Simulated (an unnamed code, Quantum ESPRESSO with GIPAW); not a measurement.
# ScCl3: working out the 45Sc quadrupolar coupling

A plane-wave PAW calculation (PBE, the unnamed code) gives this electric field gradient, in 10²¹ V/m² and Cartesian axes, at one Sc site of ScCl3 (atom 1; ScCl6; site symmetry 3):

```
     -0.0307        0.0000        0.0000
      0.0000       -0.0307        0.0000
      0.0000        0.0000        0.0614
```

45Sc has spin 7/2, Q = -0.22 barn and |γ|/2π = 10.3590 MHz/T. The cell is the R-3 form of a database entry, atoms and cell relaxed, static and at 0 K. 

**Task.** Find C_Q, η_Q and ν_Q, and the shift and width of the central transition under fast MAS at 9.4 T and 20 T.

1. The tensor is symmetric and traceless. Its eigenvalues, ordered by size, are V_xx = -0.0307, V_yy = -0.0307 and V_zz = 0.0614.

2. η_Q = (V_xx − V_yy)/V_zz = 0.000.

3. C_Q = eQV_zz/h. One unit of 10²¹ V/m² with one barn gives 24.18 MHz, so C_Q = 24.18 × −0.22 × 0.0614 = -0.327 MHz. A spectrum shows its size, not its sign.

4. ν_Q = 3C_Q/[2I(2I−1)] = 0.023 MHz in size, and P_Q = |C_Q|√(1 + η²/3) = 0.327 MHz.

5. The resonances lie at ν0 = 97.37 and 207.18 MHz, so ν_Q/ν0 is 0.000 at most and second order holds. The centre of gravity moves by δ_Q = −(3/40)(P_Q/ν0)² F × 10⁶ ppm, with F = [I(I+1) − 3/4]/[I²(2I−1)²] = 0.03401: -0.0287 ppm at 9.4 T and -0.00634 ppm at 20 T.

6. Summing the second-order term over orientations gives a full width of 0.0615 ppm (0.0060 kHz) and 0.0136 ppm (0.0028 kHz). In ppm both fall as 1/B²: (9.4/20)² = 0.221. The spinning rate must pass the static width for this shape to show cleanly.

Measured cost: 1.6 s on 4 threads of Arm Neoverse V1, shared host (unnamed code, SCF and fields at the nuclei, PBE, ScCl3, 8 atoms, k-mesh 3×3×3, cutoff 420 eV).

[Banner, clock, file and message-heading lines were taken out of the pw.x and gipaw.x logs.]

[Logs are printed without paths, hosts, clocks, repeated set-up lines and the standing remarks that a program may print on its own settings, such as how far it seeks lower states.]

[Hosts, paths, dates, database ids (printed as entryN), source tags and the programs' standing remarks are cut or masked in the printed files.]

[This study's Quantum ESPRESSO runs used a patched development version (8.0dev).]
